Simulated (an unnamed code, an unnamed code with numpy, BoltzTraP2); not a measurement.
# PbS: Seebeck coefficient, 600 K against p-type doping, fitted and tested on a withheld row

System: PbS, 2 Pb and 2 S in the cell, space group P4/nmm. Cell as run: a = 11.286, b = 4.121, c = 4.121 Å, angles 90.0, 90.0, 90.0°, 4 atoms. From the study “Band extrema and thermoelectric coefficients of PbS”.

Method: DFT LDA, scalar-relativistic, plane waves, PAW (unnamed code). Settings shared by all rows: cutoff 420 eV. The order of the valleys is fragile: by their volume potentials in LDA the Z valley drops below the k = (-0.5, 0, 0.42) valley at a volume change of about -1.7 %. Semilocal functionals usually give gaps that are too small, and light masses that are too light along with them. Spin–orbit coupling is left out, which can shift and split bands of the heavier elements.

Boltzmann transport in rigid bands with a constant relaxation time, without phonon drag. Mean of the diagonal.

Computed values, one withheld:

```
p-type doping (cm⁻³)  Seebeck coefficient, 600 K (μV/K)
            1.000e17                              711.2
            1.000e18                              512.8
            3.000e18                                  ?
            1.000e19                              314.2
            3.000e19                              219.3
            1.000e20                              116.8
            3.000e20                               51.2
            1.000e21                               84.0
```

Fit the rows given and predict the Seebeck coefficient, 600 K at p-type doping = 3.000e18 cm⁻³.

**Law.** For a non-degenerate semiconductor the Seebeck coefficient moves by (k/e) ln 10 = 198 μV/K for each decade of carriers, a straight line in log10 n. Only rows with |S| over 200 μV/K (a picked bound, near the onset of degeneracy) and past any maximum of |S| are used. In symbols, S = c0 + c1 log10 n, with Seebeck coefficient, 600 K in μV/K.

**Fit.** Least squares on 4 rows: the means are 18.3693 for log10 n and 439.375 for the value; the sums about the means are Sxx = 3.63615 and Sxy = -722.051. So c1 = Sxy/Sxx = -198.576 and c0 = 439.375 − c1 × 18.3693 = 4087.06.

```
p-type doping (cm⁻³)  log10 n  computed     fit  computed − fit
            1.000e17       17     711.2  711.27           -0.07
            1.000e18       18     512.8  512.69            0.11
            1.000e19       19     314.2  314.12            0.08
            3.000e19   19.477     219.3  219.40           -0.10
```

The slope is -199 μV/K a decade, 100 % of the non-degenerate 198.

**Prediction.** At p-type doping = 3.000e18 cm⁻³, log10 n = 18.477, so the law predicts 417.97 μV/K. The computed value is 418.1 μV/K, 0.13 above the prediction (under 0.1 % of it). The row lies between fitted rows, so this is an interpolation. The miss is 1.4 times the rms residual of the fit, 0.09.

Measured cost of this study's runs, whether or not they are used above (unnamed code, LDA, PbS, 4 atoms, cutoff 420 eV), all on 2 threads of Intel Xeon Platinum 8488C (Sapphire Rapids), shared host:

| run | k-mesh | dense mesh | runs | wall time |
| --- | --- | --- | --- | --- |
| SCF | 2×4×4 | – | 1 | 2.2 s |
| cell relaxation | 4×6×6 | – | 3 | 28 to 50 s each |
| SCF, dense-mesh levels and bands, from a saved state | 4×6×6 | 6×14×14 | 1 | 45 s |
| SCF and states at listed k-points, from a saved state | 4×6×6 | – | 3 | 19 to 47 s each |

[Launcher and loader lines and one remark on files are left out of these logs.]

[Logs are printed without paths, hosts, clocks, repeated set-up lines and the standing remarks that a program may print on its own settings, such as how far it seeks lower states.]

[Hosts, paths, dates, database ids (printed as entryN), source tags and the programs' standing remarks are cut or masked in the printed files.]
